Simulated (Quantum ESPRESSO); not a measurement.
# Collinear magnetic orders of MoSe2 with Quantum ESPRESSO

Does MoSe2 prefer parallel or opposed moments?

Calculated with Quantum ESPRESSO 7.5; PBEsol with U = 2 eV on Mo d (ortho-atomic projectors); plane waves with GBRV 1.5 PBEsol potentials, no spin-orbit coupling.

The database entry behind the starting cell has ideal inner coordinates that were not refined, so it need not match the best structure at ambient conditions.

### 1. The starting structure

Symmetry: P6_3/mmc, No. 194, hexagonal system. The conventional cell has a = 3.288 Å, b = 3.288 Å, c = 12.900 Å, α = 90.00°, β = 90.00°, γ = 120.00°. Mo has 6 Se at 2.49 Å nearest. Nearest to Se lie 3 Mo at 2.49 Å. Farther neighbours and most contacts between anions are not listed.

The cell comes from the Crystallography Open Database.

### 2. Run 1 (ferro ++)

The signs are those of the starting moments on the seeded atoms, the atoms that are given a moment.

pw.in reads:

```
&CONTROL
  calculation = 'scf'
  prefix = 'pwscf'
  outdir = './tmp'
  pseudo_dir = './pseudo'
  disk_io = 'nowf'
/
&SYSTEM
  ibrav = 0
  celldm(1) = 8
  nat = 6
  ntyp = 2
  ecutwfc = 40
  ecutrho = 280
  nbnd = 38
  occupations = 'smearing'
  smearing = 'fd'
  degauss = 0.00367493
  nspin = 2
  starting_magnetization(1) = 0.1429
  starting_magnetization(2) = 0
/
&ELECTRONS
  conv_thr = 1.2d-08
  electron_maxstep = 150
  mixing_beta = 0.3
/
ATOMIC_SPECIES
Mo     95.9500 mo_pbesol_v1.uspp.F.UPF
Se     78.9710 se_pbesol_v1.uspp.F.UPF
CELL_PARAMETERS alat
   0.7766774372212    0.0000000000000    0.0000000000000
  -0.3883387186106    0.6726223911695    0.0000000000000
   0.0000000000000    0.0000000000000    3.0471833759591
ATOMIC_POSITIONS crystal
Mo      0.3333333333    0.6666666667    0.2500000000
Mo      0.6666666667    0.3333333333    0.7500000000
Se      0.3333333333    0.6666666667    0.6250000000
Se      0.6666666667    0.3333333333    0.1250000000
Se      0.3333333333    0.6666666667    0.8750000000
Se      0.6666666667    0.3333333333    0.3750000000
K_POINTS automatic
10 10 2 0 0 0
HUBBARD {ortho-atomic}
U Mo-4d 2.0000
```

Launch:

```
OMP_NUM_THREADS=1 mpirun -n 4 pw.x -nk 4 -in pw.in > pw.out
```

What it wrote:

```text
Program PWSCF v.7.5 starts

     Message from routine setup:
     using ibrav=0 with symmetry is DISCOURAGED, use correct ibrav instead

     K-points division:     npool     =       4
     Subspace diagonalization in iterative solution of the eigenvalue problem:

     G-vector sticks info
     --------------------
     sticks:   dense  smooth     PW     G-vecs:    dense   smooth      PW
     Sum         745     433    121                64533    28035    4589

     Using Slab Decomposition

     bravais-lattice index     =            0
     lattice parameter (alat)  =       8.0000  a.u.
     unit-cell volume          =     815.0431 (a.u.)^3
     number of atoms/cell      =            6
     number of atomic types    =            2
     number of electrons       =        52.00
     number of Kohn-Sham states=           38
     kinetic-energy cutoff     =      40.0000  Ry
     charge density cutoff     =     280.0000  Ry
     scf convergence threshold =      1.2E-08
     mixing beta               =       0.3000
     number of iterations used =            8  plain     mixing
     Exchange-correlation= SLA  PW   PSX  PSC
                           (   1   4  10   8   0   0   0)
     Hubbard projectors: ortho-atomic
     Hubbard parameters of DFT+U (Dudarev formulation) in eV:
     U(Mo-4d) =  2.0000

     Internal variables: lda_plus_u =T, lda_plus_u_kind = 0

     Internal variables: orbital_resolved =F, hub_pot_fix =F, apply_U = F

     celldm(1)=   8.000000  celldm(2)=   0.000000  celldm(3)=   0.000000
     celldm(4)=   0.000000  celldm(5)=   0.000000  celldm(6)=   0.000000

     crystal axes: (cart. coord. in units of alat)
               a(1) = (   0.776677   0.000000   0.000000 )
               a(2) = (  -0.388339   0.672622   0.000000 )
               a(3) = (   0.000000   0.000000   3.047183 )

     reciprocal axes: (cart. coord. in units 2 pi/alat)
               b(1) = (  1.287536  0.743359 -0.000000 )
               b(2) = (  0.000000  1.486718  0.000000 )
               b(3) = (  0.000000 -0.000000  0.328172 )

     PseudoPot. # 1 for Mo read from file:
     mo_pbesol_v1.uspp.F.UPF
     Pseudo is Ultrasoft + core correction, Zval = 14.0
     Generated by new atomic code, or converted to UPF format
     Using radial grid of  889 points,  6 beta functions with:
                l(1) =   0
                l(2) =   0
                l(3) =   1
                l(4) =   1
                l(5) =   2
                l(6) =   2
     Q(r) pseudized with  6 coefficients,  rinner =    1.000   1.000   1.000
                                                       1.000   1.000

     PseudoPot. # 2 for Se read from file:
     se_pbesol_v1.uspp.F.UPF
     Pseudo is Ultrasoft + core correction, Zval =  6.0
     Generated by new atomic code, or converted to UPF format
     Using radial grid of  877 points,  6 beta functions with:
                l(1) =   0
                l(2) =   0
                l(3) =   1
                l(4) =   1
                l(5) =   2
                l(6) =   2
     Q(r) pseudized with  8 coefficients,  rinner =    1.300   1.300   1.300
                                                       1.300   1.300

     atomic species   valence    mass     pseudopotential
     Mo               14.00    95.95000     Mo( 1.00)
     Se                6.00    78.97100     Se( 1.00)

     Starting magnetic structure
     atomic species   magnetization
     Mo              0.143
     Se              0.000

     24 Sym. Ops., with inversion, found (12 have fractional translation)

   Cartesian axes

     site n.     atom                  positions (alat units)
         1        Mo     tau(   1) = (  -0.0000000   0.4484149   0.7617958  )
         2        Mo     tau(   2) = (   0.3883387   0.2242075   2.2853875  )
         3        Se     tau(   3) = (  -0.0000000   0.4484149   1.9044896  )
         4        Se     tau(   4) = (   0.3883387   0.2242075   0.3808979  )
         5        Se     tau(   5) = (  -0.0000000   0.4484149   2.6662855  )
         6        Se     tau(   6) = (   0.3883387   0.2242075   1.1426938  )

     number of k points=    28  Fermi-Dirac smearing, width (Ry)=  0.0037
                       cart. coord. in units 2pi/alat
        k(    1) = (   0.0000000   0.0000000   0.0000000), wk =   0.0050000
        k(    2) = (   0.0000000   0.0000000  -0.1640860), wk =   0.0050000
        k(    3) = (   0.0000000   0.1486718   0.0000000), wk =   0.0300000
        k(    4) = (   0.0000000   0.1486718  -0.1640860), wk =   0.0300000
        k(    5) = (   0.0000000   0.2973437   0.0000000), wk =   0.0300000
        [... 23 further k-points ...]

     Dense  grid:    64533 G-vectors     FFT dimensions: (  36,  36, 144)

     Smooth grid:    28035 G-vectors     FFT dimensions: (  25,  25, 100)

     Generating pointlists ...
     new r_m :   0.2427 (alat units)  1.9416 (a.u.) for type    1
     new r_m :   0.2427 (alat units)  1.9416 (a.u.) for type    2

     Initial potential from superposition of free atoms

     starting charge      51.9978, renormalised to      52.0000

     STARTING HUBBARD OCCUPATIONS:

     =================== HUBBARD OCCUPATIONS ===================
     ------------------------ ATOM    1 ------------------------
     Tr[ns(  1)] (up, down, total) =   4.00000  0.00000  4.00000
     Atomic magnetic moment for atom   1 =   4.00000
     [... lines left out ...]
     ------------------------ ATOM    2 ------------------------
     Tr[ns(  2)] (up, down, total) =   4.00000  0.00000  4.00000
     Atomic magnetic moment for atom   2 =   4.00000
     [... lines left out ...]
     Number of occupied Hubbard levels =    8.0000

     Atomic wfc used for Hubbard projectors are orthogonalized

     Starting wfcs are   42 randomized atomic wfcs

     Self-consistent Calculation

     iteration #  1     ecut=    40.00 Ry     beta= 0.30
     Davidson diagonalization with overlap
     ethr =  1.00E-02,  avg # of iterations =  4.4

     =================== HUBBARD OCCUPATIONS ===================
     ------------------------ ATOM    1 ------------------------
     Tr[ns(  1)] (up, down, total) =   3.22428  2.19905  5.42334
     Atomic magnetic moment for atom   1 =   1.02523
     [... lines left out ...]
     ------------------------ ATOM    2 ------------------------
     Tr[ns(  2)] (up, down, total) =   3.22428  2.19905  5.42334
     Atomic magnetic moment for atom   2 =   1.02523
     [... lines left out ...]
     Number of occupied Hubbard levels =   10.8467

     Threshold (ethr) on eigenvalues was too large:
     Diagonalizing with lowered threshold

     Davidson diagonalization with overlap
     ethr =  7.25E-04,  avg # of iterations =  1.2

     total energy              =    -451.67696802 Ry
     estimated scf accuracy    <       0.38999525 Ry

     total magnetization       =     0.67 Bohr mag/cell
     absolute magnetization    =     3.08 Bohr mag/cell

     iteration #  2     ecut=    40.00 Ry     beta= 0.30
     Davidson diagonalization with overlap
     ethr =  7.50E-04,  avg # of iterations =  2.9

     negative rho (up, down):  0.000E+00 2.016E-07

     total energy              =    -451.77332927 Ry
     estimated scf accuracy    <       0.25681250 Ry

     total magnetization       =     0.01 Bohr mag/cell
     absolute magnetization    =     1.39 Bohr mag/cell

     iteration #  3     ecut=    40.00 Ry     beta= 0.30
     Davidson diagonalization with overlap
     ethr =  4.94E-04,  avg # of iterations =  1.4

     negative rho (up, down):  0.000E+00 9.944E-06

     total energy              =    -451.82010596 Ry
     estimated scf accuracy    <       0.04593038 Ry

     total magnetization       =     0.02 Bohr mag/cell
     absolute magnetization    =     1.38 Bohr mag/cell

     [... further iterations left out ...]

     iteration # 10     ecut=    40.00 Ry     beta= 0.30
     Davidson diagonalization with overlap
     ethr =  2.24E-09,  avg # of iterations =  4.7

     total energy              =    -451.84034491 Ry
     estimated scf accuracy    <       0.00000041 Ry

     total magnetization       =    -0.00 Bohr mag/cell
     absolute magnetization    =     0.00 Bohr mag/cell

     iteration # 11     ecut=    40.00 Ry     beta= 0.30
     Davidson diagonalization with overlap
     ethr =  7.85E-10,  avg # of iterations =  2.2

     total energy              =    -451.84034517 Ry
     estimated scf accuracy    <       0.00000004 Ry

     total magnetization       =    -0.00 Bohr mag/cell
     absolute magnetization    =     0.00 Bohr mag/cell

     iteration # 12     ecut=    40.00 Ry     beta= 0.30
     Davidson diagonalization with overlap
     ethr =  7.27E-11,  avg # of iterations =  4.7

     total energy              =    -451.84034524 Ry
     estimated scf accuracy    <       0.00000001 Ry

     total magnetization       =    -0.00 Bohr mag/cell
     absolute magnetization    =     0.00 Bohr mag/cell

     iteration # 13     ecut=    40.00 Ry     beta= 0.30
     Davidson diagonalization with overlap
     ethr =  2.53E-11,  avg # of iterations =  2.4

     Magnetic moment per site  (integrated on atomic sphere of radius R)
     atom   1 (R=0.243)  charge= 11.0495  magn= -0.0000
     atom   2 (R=0.243)  charge= 11.0495  magn= -0.0000
     atom   3 (R=0.243)  charge=  3.7619  magn=  0.0000
     atom   4 (R=0.243)  charge=  3.7619  magn=  0.0000
     atom   5 (R=0.243)  charge=  3.7619  magn=  0.0000
     atom   6 (R=0.243)  charge=  3.7619  magn=  0.0000

     End of self-consistent calculation

     =================== HUBBARD OCCUPATIONS ===================
     ------------------------ ATOM    1 ------------------------
     Tr[ns(  1)] (up, down, total) =   2.56538  2.56544  5.13081
     Atomic magnetic moment for atom   1 =  -0.00006
     [... lines left out ...]
     ------------------------ ATOM    2 ------------------------
     Tr[ns(  2)] (up, down, total) =   2.56538  2.56544  5.13081
     Atomic magnetic moment for atom   2 =  -0.00006
     [... lines left out ...]
     Number of occupied Hubbard levels =   10.2616

     [... lines left out ...]
     the Fermi energy is    10.9524 ev

!    total energy              =    -451.84034528 Ry
     estimated scf accuracy    <          2.2E-09 Ry
     smearing contrib. (-TS)   =      -0.00000038 Ry
     internal energy E=F+TS    =    -451.84034490 Ry

     The total energy is F=E-TS. E is the sum of the following terms:
     one-electron contribution =    -182.44786666 Ry
     hartree contribution      =     113.59292117 Ry
     xc contribution           =    -156.42100868 Ry
     ewald contribution        =    -226.93033495 Ry
     Hubbard energy            =       0.36594423 Ry

     total magnetization       =    -0.00 Bohr mag/cell
     absolute magnetization    =     0.00 Bohr mag/cell

     convergence has been achieved in  13 iterations

=------------------------------------------------------------------------------=
   JOB DONE.
=------------------------------------------------------------------------------=
```

Wall time 2.4 min (4 MPI ranks of Intel Xeon at 2.50GHz (Skylake/Cascade Lake), shared host); peak memory 0.75 GiB.

The spin moment in the atom's sphere vanishes on all atoms.

This step gave:

- smearing term TS: 5.18e-6 eV
- magnetization: 0 μB
- absolute magnetization: 0 μB
- final state: non-magnetic

(Continued in part 2 of 2.)

[Logs and program files are shortened in this print: banners, set-up blocks, solver, clock and traceback lines can be left out without a mark of their own.]

[Logs are printed without paths, hosts, clocks, repeated set-up lines and the standing remarks that a program may print on its own settings, such as how far it seeks lower states.]

[Hosts, paths, dates, database ids (printed as entryN), source tags and the programs' standing remarks are cut or masked in the printed files.]

[Where a cell is said to come from a database of computed structures, the database is the Materials Project.]
